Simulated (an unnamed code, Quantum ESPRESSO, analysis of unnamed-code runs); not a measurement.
Entries from a set of simulations; values are calculated unless marked as measured.

### Be3N2 (P6_3/mmc): cell and dielectric tensors by ph.x

The structure is hexagonal, space group P6_3/mmc (No. 194). Conventional cell: a = 2.839 Å, b = 2.839 Å, c = 9.713 Å, α = 90.00°, β = 90.00°, γ = 120.00°. Nearest to Be lie 4 N at 1.67 to 1.81 Å. Nearest to Be lie 3 N at 1.64 Å. Nearest to N lie 6 Be at 1.81 Å. N has 5 Be at 1.64 to 1.67 Å nearest. Farther neighbours and most contacts between anions are not listed.

| Quantity | Value |
| --- | --- |
| method | Quantum ESPRESSO plane-wave DFT, PBEsol, GBRV 1.5 PBEsol potentials; DFPT dielectric tensors, Born charges and zone-centre modes of the host (and 1 further level or step) |
| program | Quantum ESPRESSO 7.5 |
| settings of one run | pp set GBRV 1.5 PBEsol, k points 10x10x4 Gamma-centred, cutoff 544.228 eV, 26 bands, potential files Be: be_pbesol_v1.4.uspp.F.UPF, N: n_pbesol_v1.2.uspp.F.UPF, valence Be: 4.0, N: 5.0 e, potential kinds Be: us, N: us, cell from relaxed with Quantum ESPRESSO at this level in an earlier run |
| cost | 2 runs, 18 min in all on 4 MPI ranks of Intel Xeon Platinum 8488C (Sapphire Rapids), shared host (the runs of this entry) |
| electronic dielectric constant, mean | 4.85 |
| static dielectric constant, mean | 19.66 |
| lowest optical mode | 233 cm⁻¹ |
| highest optical mode without the long-range field | 1112 cm⁻¹ |

The electrons alone screen by 4.85 on average and the ions raise this to 19.66, so the ions give 75 % of the static constant. The static tensor is anisotropic, from 11.73 to 35.52.

[Hosts, paths, dates, database ids (printed as entryN), source tags and the programs' standing remarks are cut or masked in the printed files.]
